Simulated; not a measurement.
# Monolayer PbIF: surface electronic structure, part 3 of 5

How far below the vacuum do the levels of monolayer PbIF lie, and where along the normal do they sit?

DFT, r2SCAN, plane-wave PAW, default files, scalar-relativistic (the session's first sound run).

So far, ionisation potential, upper face (eV): step 3 (relaxing the atoms) 6.89.

### 4. Layer-resolved bands, DOS and potential (continued)

The intensity has structure finer than the step of the table below, so its rows give means over 2 eV, whole bins alone (the curve runs from -25.7 to 1.44 eV). Peaks (eV: height): F K -3.6: 99.4; F K, E along x -3.6: 117; F K, E along y -3.6: 117; F K, E along z -4.5: 87.5.

Shapes are the site's partial DOS without matrix elements, which overweights lines from ligand s bands. Intensity against emission energy less the core level's binding energy, zero at the valence-band maximum; means over each step; values in % of the unpolarised maximum:

| emission energy less the core level's binding energy (eV) | F K | F K, E along x | F K, E along y | F K, E along z |
| --- | --- | --- | --- | --- |
| -24 | 0.0427 | 0.0433 | 0.0433 | 0.0414 |
| -22 | 0.0526 | 0.0530 | 0.0530 | 0.0518 |
| -20 | 0.0720 | 0.0726 | 0.0726 | 0.0709 |
| -18 | 0.153 | 0.155 | 0.155 | 0.147 |
| -16 | 0.357 | 0.365 | 0.365 | 0.341 |
| -14 | 0.196 | 0.196 | 0.196 | 0.196 |
| -12 | 0.345 | 0.316 | 0.316 | 0.405 |
| -10 | 0.691 | 0.701 | 0.701 | 0.672 |
| -8 | 7.13 | 7.57 | 7.57 | 6.25 |
| -6 | 10.4 | 10.3 | 10.3 | 10.4 |
| -4 | 74.7 | 76.3 | 76.3 | 71.6 |
| -2 | 11.3 | 8.92 | 8.92 | 16.0 |
| 0 | 4.09 | 4.28 | 4.28 | 3.71 |

Shapes are the site's partial DOS without matrix elements, which overweights lines from ligand s bands. Emission peaks, by row:

| line | energy (eV) | height (%) |
| --- | --- | --- |
| F K | -7.439 | 15.05 |
| F K | -3.589 | 100 |
| F K | -0.9889 | 9.752 |
| F K, E along x | -7.489 | 15.92 |
| F K, E along x | -3.589 | 117.2 |
| F K, E along x | -0.8889 | 8.539 |
| F K, E along y | -7.489 | 15.92 |
| F K, E along y | -3.589 | 117.2 |
| F K, E along y | -0.8889 | 8.539 |
| F K, E along z | -7.439 | 13.4 |
| F K, E along z | -4.489 | 87.61 |
| F K, E along z | -1.089 | 13.28 |

The spectra weight each projected shell by its atomic cross section (Dirac–Hartree–Slater) and angular factor, for unpolarised light with the analyser at 54.7° from the beam. Broadening, on top of any smearing of the DOS itself: a Gaussian of 0.1 eV and a Lorentzian of 0.1 eV plus 0.05 times the binding energy (full widths), Fermi edge at 20 K. Each atom is damped by exp[−depth/(λ cos θ)], θ = 60° from the normal, λ from the universal curve. Curves are cut 10 eV under the photon energy, above any shell that the free atom's threshold puts out of reach, or at the lower edge of the window: 10.1 eV at 21.2 eV, 25.7 eV at 60 eV, 25.7 eV at 1486.7 eV, 25.7 eV at 5414.7 eV and 25.7 eV at 9251.7 eV. Dipole terms alone, which is rough above 3 keV; no background, satellites or final-state effects.

How the area divides among the shells (%):

| shell | 21.2 eV | 60 eV | 1486.7 eV | 5414.7 eV | 9251.7 eV |
| --- | --- | --- | --- | --- | --- |
| I 5s | 0.0 | 0.6 | 4.0 | 6.3 | 9.0 |
| I 5p | 48.1 | 1.8 | 8.9 | 9.8 | 10.7 |
| Pb 6s | 2.5 | 0.1 | 2.0 | 4.1 | 6.5 |
| Pb 6p | 3.8 | 0.2 | 0.7 | 1.3 | 1.8 |
| Pb 5d | 0.0 | 80.3 | 77.4 | 75.5 | 69.4 |
| F 2s | 0.0 | 1.6 | 5.5 | 2.8 | 2.4 |
| F 2p | 45.6 | 15.4 | 1.5 | 0.2 | 0.1 |

Cross sections used, in Mb an electron:

| shell | 21.2 eV | 60 eV | 1486.7 eV | 5414.7 eV | 9251.7 eV |
| --- | --- | --- | --- | --- | --- |
| I 5s | - | 0.063 | 9.6e-4 | 8.5e-5 | 2.8e-5 |
| I 5p | 1.9 | 0.062 | 7.5e-4 | 4.8e-5 | 1.2e-5 |
| Pb 6s | 0.31 | 0.020 | 4.9e-4 | 5.5e-5 | 2.0e-5 |
| Pb 6p | 0.99 | 0.053 | 2.8e-4 | 3.0e-5 | 9.6e-6 |
| Pb 5d | - | 2.6 | 0.0037 | 2.0e-4 | 4.3e-5 |
| F 2s | - | 0.35 | 0.0014 | 4.0e-5 | 8.0e-6 |
| F 2p | 2.0 | 1.1 | 1.3e-4 | 1.0e-6 | 1.2e-7 |

Regions along c: top from 11.6 to 17.5 Å, middle from 9.4 to 11.6 Å.

States with weight above 0.08 nearest the zero at M of the zone, within the window kept, -6.6 to 5.6 eV (levels that the program groups as degenerate share a row):

| E (eV) | weight, total | weight, top | weight, middle |
| --- | --- | --- | --- |
| -4.65 | 2.00 | 0.20 | 1.59 |
| -3.42 | 2.00 | 0.43 | 1.13 |
| -3.37 | 2.00 | 0.01 | 1.98 |
| -2.25 | 2.00 | 0.96 | 0.07 |
| -1.77 | 2.00 | 0.87 | 0.27 |
| -0.47 | 2.00 | 0.96 | 0.08 |
| 4.00 | 2.00 | 0.73 | 0.53 |
| 4.45 | 2.00 | 0.55 | 0.91 |
| 5.49 | 2.00 | 0.78 | 0.44 |

States with weight above 0.08 nearest the zero at Γ of the zone, within the window kept, -6.6 to 5.6 eV (levels that the program groups as degenerate share a row):

| E (eV) | weight, total | weight, top | weight, middle |
| --- | --- | --- | --- |
| -4.86 | 2.00 | 0.07 | 1.87 |
| -3.79 | 1.00 | 0.03 | 0.94 |
| -3.59 | 2.00 | 0.02 | 1.96 |
| -2.67 | 1.00 | 0.14 | 0.71 |
| -0.62 | 1.00 | 0.47 | 0.07 |
| -0.59 | 2.00 | 0.98 | 0.04 |
| -0.46 | 2.00 | 0.96 | 0.07 |
| -0.43 | 1.00 | 0.48 | 0.03 |
| 2.69 | 1.00 | 0.27 | 0.45 |
| 4.07 | 1.00 | 0.29 | 0.42 |

States with weight above 0.08 nearest the zero at X of the zone, within the window kept, -6.6 to 5.6 eV (levels that the program groups as degenerate share a row):

| E (eV) | weight, total | weight, top | weight, middle |
| --- | --- | --- | --- |
| -4.43 | 2.00 | 0.13 | 1.73 |
| -4.22 | 2.00 | 0.04 | 1.93 |
| -3.53 | 2.00 | 0.35 | 1.30 |
| -0.93 | 2.00 | 0.88 | 0.24 |
| -0.64 | 2.00 | 0.78 | 0.44 |
| -0.04 | 2.00 | 0.99 | 0.01 |
| 4.32 | 2.00 | 0.77 | 0.46 |
| 4.94 | 2.00 | 0.77 | 0.45 |
| 5.41 | 2.00 | 0.58 | 0.83 |

The largest force component on a free atom is 0.037 eV/Å, a little over the usual target of 0.03 eV/Å.

### 5. With spin–orbit coupling

This step: DFT, r2SCAN, plane-wave PAW, default files, with spin-orbit coupling.

Spin–orbit coupling splits and shifts levels of heavy atoms, so the bands are solved again with spinors.

input.yaml

```yaml
crystal:
  lattice:
    - [4.2374, 0.0, 0.0]
    - [0.0, 4.2374, 0.0]
    - [0.0, 0.0, 20.931728]
  atoms:
    - { symbol: I, position: [0.0, 0.5, 0.6432577529] }
    - { symbol: Pb, position: [0.5, 0.0, 0.5680768296] }
    - { symbol: F, position: [0.5, 0.5, 0.5] }
    - { symbol: F, position: [0.0, 0.0, 0.5] }
    - { symbol: Pb, position: [0.0, 0.5, 0.4319231704] }
    - { symbol: I, position: [0.5, 0.0, 0.3567422471] }
kpoints:
  mp_grid: { grid: [6, 6, 1] }
  band_path:
    path: [[0.5, 0.5, 0.0], [0.0, 0.0, 0.0], [0.5, 0.0, 0.0], [0.5, 0.5, 0.0]]
    npoints: 20
scf:
  occupations: { method: fermi_dirac, width: 0.02 }
  n_extra_bands: 22
hamiltonian:
  xc: r2scan
  pseudopotentials: { kind: paw_fr }
output:
  forces: true
  write_potential: true
  volumetric_format: []
  fatbands: true
magnetization:
  noncollinear: true
  spin_orbit: true
```

Run with:

```
> dft run input.yaml --threads 4 --pin off --max-ram 12288MiB --backend cpu --events-out ev --progress --plain --runs-dir out
```

Numbers of over 12 decimals in the logs are rounded to 6 here.

Output:

```text
[...]
non-collinear run that drives no moment, with spin-orbit: no starting moment large enough to seed its density (crystal.atoms[].spin), no starting occupations that ask for one, no magnetisation constraint and no magnetic field, so the semilocal B_xc is pinned to zero
Crystal: 6 atoms, lattice volume = 375.841 Å³
Basis set: ecut = 500 eV, 9541 PW (Γ), exchange–correlation on 128×128×640 points (64 copies of the dense FFT grid, shifted against one another)
Bands: 98, of which v1, the nominal top of the filled ones, is band 76 counted from 1 (75 counted from 0)
Symmetry: 16 space group operations + 16 with time reversal
[...]
k-points: 10 of 36
Projection manifold: j_resolved (fully-relativistic pseudo-atomic orbitals)
[...]
SCF iter   1: F=—  HF=-40432.108738 eV  |F-HF|=—  |Δ(HF+E_count)|=         —  Δρ=4.34e-2  dr2=7.69e0  dr2_τ=1.05e-1  dr2_m=0.00e0 (ungated)  ethr=3.10e-3  |M|=0.00e0 ∫|m|=0.00e0 μB  |m|>n=0.0e0 m-floor=0.0e0 τ_xc=0.0e0  β_m=0.30  ⟨swp⟩=8.3  Hψ=2609  notcnv=0  defer=100
[...]
spin=Noncollinear: Resta preconditioning applied to the charge; magnetization (m_x, m_y, m_z) channels mix plain (no charge-response kernel on spin).
SCF iter   2: F=—  HF=-40430.114916 eV  |F-HF|=—  |Δ(HF+E_count)|=    1.99e0  Δρ=1.40e-2  dr2=1.13e0  dr2_τ=1.70e-2  dr2_m=0.00e0 (ungated)  ethr=3.10e-3  |M|=0.00e0 ∫|m|=0.00e0 μB  |m|>n=0.0e0 m-floor=0.0e0 τ_xc=0.0e0  β_m=0.37  ⟨swp⟩=3.0  Hψ=891  notcnv=0  defer=178
[...]
SCF iter   9: F=-40429.942224 eV  HF=-40429.942224 eV  |F-HF|=4.73e-10  |Δ(HF+E_count)|=   8.42e-8  Δρ=2.57e-6  dr2=3.16e-8  dr2_τ=3.94e-10  dr2_m=0.00e0 (ungated)  ethr=1.32e-10  |M|=0.00e0 ∫|m|=0.00e0 μB  |m|>n=0.0e0 m-floor=0.0e0 τ_xc=0.0e0  ⟨swp⟩=24.0  Hψ=5424  notcnv=0
SCF 1 converged in 9 iterations: F = -40429.942224 eV  dr2 = 3.16e-8
[...]
SCF converged after 9 iterations
Magnetization: |M| = 0.0000 μB,  M = (+0.0000, +0.0000, +0.0000) μB
Absolute magnetization: 0.0000 μB (∫|m|)
  site 0: m = (+0.0000, +0.0000, +0.0000) μB, |m| = 0.0000 μB  (R = 1.40 Å)
  site 1: m = (+0.0000, +0.0000, +0.0000) μB, |m| = 0.0000 μB  (R = 1.05 Å)
  site 2: m = (+0.0000, +0.0000, +0.0000) μB, |m| = 0.0000 μB  (R = 1.05 Å)
  site 3: m = (+0.0000, +0.0000, +0.0000) μB, |m| = 0.0000 μB  (R = 1.05 Å)
  site 4: m = (+0.0000, +0.0000, +0.0000) μB, |m| = 0.0000 μB  (R = 1.05 Å)
  site 5: m = (+0.0000, +0.0000, +0.0000) μB, |m| = 0.0000 μB  (R = 1.40 Å)
Free energy (F): -40429.942224 eV
[...]
Internal energy: -40429.942224 eV  (E = F + TS)
E sigma→0 (E₀):  -40429.942224 eV
Fermi energy:    0.014180 eV
[...]
--- Forces (eV/Å), atoms counted from 1 ---
  atom   1  I      0.00000000     0.00000000     0.02284705
  atom   2  Pb     0.00000000     0.00000000     0.05624484
  atom   3  F      0.00000000     0.00000000     0.00000000
  atom   4  F      0.00000000     0.00000000     0.00000000
  atom   5  Pb     0.00000000     0.00000000    -0.05624484
  atom   6  I      0.00000000     0.00000000    -0.02284705
  max |Σ_I F_I| component: 3.47e-18 eV/Å
--- Band table (eV; the first three rows and the last of 10) ---
  k-point 0: bands = [... 72 lower, -1.5307, -1.5307, -1.4749, -1.4749, 1.1156, 1.1156, 2.1197, 2.1197, ... 18 higher]
  k-point 1: bands = [... 72 lower, -1.3830, -1.3830, -1.2435, -1.2435, 1.6049, 1.6049, 2.2895, 2.2895, ... 18 higher]
  k-point 2: bands = [... 72 lower, -1.4074, -1.4074, -1.2642, -1.2642, 2.1212, 2.1212, 2.3644, 2.3644, ... 18 higher]
  k-point 9: bands = [... 72 lower, -1.7700, -1.7700, -1.7700, -1.7700, 2.1065, 2.1065, 2.1065, 2.1065, ... 18 higher]
```

Elapsed: 8 min, on 4 threads of Arm Neoverse V1, shared host; peak memory 4.5 GiB.

This step gave:

```
free energy                                                         : -40429.9422 eV
Fermi energy                                                        : 0.01418 eV
gap on the k-mesh                                                   : 2.231 eV
gap on the path                                                     : 2.221 eV
least direct gap on the path                                        : 2.561 eV
valence top on path                                                 : 0.0096 eV
ionisation potential, upper face                                    : 6.630 eV
upper vacuum level less the lowest empty level (Kohn–Sham affinity) : 4.399 eV
ionisation potential, lower face                                    : 6.630 eV
```

Electronic bands along the path, in eV, zero at the valence-band maximum; v1 is the highest filled band, c1 the lowest empty one:

| point | v4 | v3 | v2 | v1 | c1 | c2 |
| --- | --- | --- | --- | --- | --- | --- |
| M | -0.66 | -0.66 | -0.66 | -0.66 | 3.22 | 3.22 |
| halfway | -0.58 | -0.58 | -0.28 | -0.28 | 2.81 | 2.81 |
| Γ | -0.42 | -0.42 | -0.36 | -0.36 | 2.23 | 2.23 |
| halfway | -0.22 | -0.22 | -0.14 | -0.14 | 3.06 | 3.06 |
| X | -0.14 | -0.14 | -0.14 | -0.14 | 3.35 | 3.35 |
| halfway | -0.84 | -0.84 | -0.65 | -0.65 | 2.69 | 2.69 |
| M | -0.66 | -0.66 | -0.66 | -0.66 | 3.22 | 3.22 |

The two runs compared:

| quantity | this run | base run | difference |
| --- | --- | --- | --- |
| ionisation potential, upper face (eV) | 6.6296 | 6.8884 | -0.259 |
| upper vacuum level less the lowest empty level (Kohn–Sham affinity) (eV) | 4.3989 | 4.1966 | 0.202 |
| gap on the k-mesh (eV) | 2.2307 | 2.6918 | -0.461 |

The two runs differ clearly in the gap on the k-mesh: 2.23 eV against 2.69 eV.

### 6. Core levels by total-energy differences

This step: DFT, r2SCAN, plane-wave PAW, default files, scalar-relativistic.

One site of each element is chosen, so the run gives levels and no shifts between sites. Each chosen atom gets a core hole in a self-consistent pass of its own.

Edit input.yaml of step 5 so:

```diff
@@ -14,11 +14,8 @@
   mp_grid: { grid: [6, 6, 1] }
-  band_path:
-    path: [[0.5, 0.5, 0.0], [0.0, 0.0, 0.0], [0.5, 0.0, 0.0], [0.5, 0.5, 0.0]]
-    npoints: 20
 scf:
   occupations: { method: fermi_dirac, width: 0.02 }
-  n_extra_bands: 22
+  n_extra_bands: 8
 hamiltonian:
   xc: r2scan
-  pseudopotentials: { kind: paw_fr }
+  pseudopotentials: { kind: paw }
 output:
@@ -27,5 +24,5 @@
   volumetric_format: []
-  fatbands: true
-magnetization:
-  noncollinear: true
-  spin_orbit: true
+  core_levels:
+    shells: { I: "3d", F: "1s", Pb: "4f" }
+    counted_from: conduction_bottom
+    add_spin: always
```

Output:

```text
[...]
Crystal: 6 atoms, lattice volume = 375.841 Å³
Basis set: ecut = 500 eV, 9541 PW (Γ), exchange–correlation on 128×128×640 points (64 copies of the dense FFT grid, shifted against one another)
Bands: 46, of which v1, the nominal top of the filled ones, is band 38 counted from 1 (37 counted from 0)
Symmetry: 16 space group operations
[...]
k-points: 10 of 36
[...]
SCF iter   1: F=—  HF=-40521.387724 eV  |F-HF|=—  |Δ(HF+E_count)|=         —  Δρ=4.64e-3  dr2=8.96e-2  dr2_τ=6.36e-2  ethr=1.77e-3  ⟨swp⟩=10.6  Hψ=2321  notcnv=0
[...]
SCF iter   8: F=-40521.412532 eV  HF=-40521.412532 eV  |F-HF|=1.49e-8  |Δ(HF+E_count)|=   2.07e-7  Δρ=1.29e-6  dr2=7.49e-9  dr2_τ=5.55e-10  ethr=1.32e-10  ⟨swp⟩=18.8  Hψ=3609  notcnv=0
SCF 1 converged in 8 iterations: F = -40521.412532 eV  dr2 = 7.49e-9
[...]
── core hole 1/3: 3d of I 0 ──
── 3d of I 0: 624.942 eV over the cell without the hole, in 19 iterations ──
── core hole 2/3: 4f of Pb 1 ──
── 4f of Pb 1: 140.814 eV over the cell without the hole, in 11 iterations ──
── core hole 3/3: 1s of F 2 ──
── 1s of F 2: 684.795 eV over the cell without the hole, in 16 iterations ──
SCF converged after 8 iterations
Free energy (F): -40521.412532 eV
[...]
Internal energy: -40521.412532 eV  (E = F + TS)
E sigma→0 (E₀):  -40521.412532 eV
Fermi energy:    0.021497 eV
[...]
--- Forces (eV/Å), atoms counted from 1 ---
  atom   1  I      0.00000000     0.00000000     0.03675642
  atom   2  Pb     0.00000000     0.00000000     0.02563454
  atom   3  F      0.00000000     0.00000000     0.00000000
  atom   4  F      0.00000000     0.00000000    -0.00000000
  atom   5  Pb     0.00000000    -0.00000000    -0.02563454
  atom   6  I      0.00000000     0.00000000    -0.03675642
  max |Σ_I F_I| component: 6.50e-27 eV/Å
--- Band table (eV; the first three rows and the last of 10) ---
  k-point 0: bands = [... 34 lower, -1.9331, -1.7981, -1.7981, -1.7681, 1.3522, 2.7339, 4.4737, 4.4737, ... 4 higher]
  k-point 1: bands = [... 34 lower, -1.8133, -1.7033, -1.6350, -1.4822, 1.9540, 2.9697, 3.8354, 4.2674, ... 4 higher]
  k-point 2: bands = [... 34 lower, -1.6945, -1.6409, -1.5444, -1.4907, 2.9446, 3.0569, 3.2528, 3.7968, ... 4 higher]
  k-point 9: bands = [... 34 lower, -3.1071, -3.1071, -1.8124, -1.8124, 2.6638, 2.6638, 3.1062, 3.1062, ... 4 higher]
--- Core levels from the conduction bottom, as differences alone (as output.core_levels.counted_from types it; a hole's nearest image at 4.2 Å) ---
  the holes have spin, as output.core_levels.add_spin types it
  atom         alike  shell      binding/eV   shift/eV difference/eV images/eV   SCF
  I 0              2     3d               –     +0.000       624.942         –    19
  Pb 1             2     4f               –     +0.000       140.814         –    11
  F 2              2     1s               –     +0.000       684.795         –    16
  the dataset of I with a 3d hole: scattering error 0.001 eV; free atom: scalar-relativistic, large and small components
  the two lines of I's 3d: 3d3/2 +6.869 eV and 3d5/2 -4.580 eV off its levels, 2 : 3 in strength
  the dataset of Pb with a 4f hole: scattering error 0.001 eV; free atom: scalar-relativistic, large and small components
  the two lines of Pb's 4f: 4f5/2 +2.749 eV and 4f7/2 -2.062 eV off its levels, 3 : 4 in strength
  the dataset of F with a 1s hole: scattering error 0.016 eV (0.001 eV in the local channel); free atom: scalar-relativistic, large and small components
  I 0 3d: stability_check_not_made
  Pb 1 4f: negative_dielectric_reading
  F 2 1s: stability_check_not_made
```

The job ended after 5.6 min (4 threads; peak memory 1.6 GiB).

This step gave:

* free energy: -40521.4125 eV
* Fermi energy: 0.02150 eV
* gap on the k-mesh: 2.692 eV
* ionisation potential, upper face: 6.888 eV
* upper vacuum level less the lowest empty level (Kohn–Sham affinity): 4.197 eV
* ionisation potential, lower face: 6.888 eV

Levels are total-energy differences with one electron taken from the core. The electron stays in the lowest empty state, so these are excitation energies, not binding energies. The hole's nearest image is 4.2 Å away.

| atom | region | shell | level (eV) | shift (eV) | j lines (eV) | doubts |
| --- | --- | --- | --- | --- | --- | --- |
| I1 | layer 1 | 3d | 624.94 | - | 631.81 / 620.36 | stability check not made |
| Pb2 | layer 2 | 4f | 140.81 | - | 143.56 / 138.75 | negative dielectric reading |
| F3 | layer 3 | 1s | 684.80 | - | - | stability check not made |

Levels of p, d and f shells are means over their two j lines, weighted by degeneracy; the splitting comes from the atom's own solve. 

[end of part 3 of 5]

[Logs are printed without paths, hosts, clocks, repeated set-up lines and the standing remarks that a program may print on its own settings, such as how far it seeks lower states.]

[Hosts, paths, dates, database ids (printed as entryN), source tags and the programs' standing remarks are cut or masked in the printed files.]

[Maps of the electrostatic potential energy from the program leave out the sawtooth potential of an applied field or a dipole correction, so their vacuum need not be flat; work functions include it.]
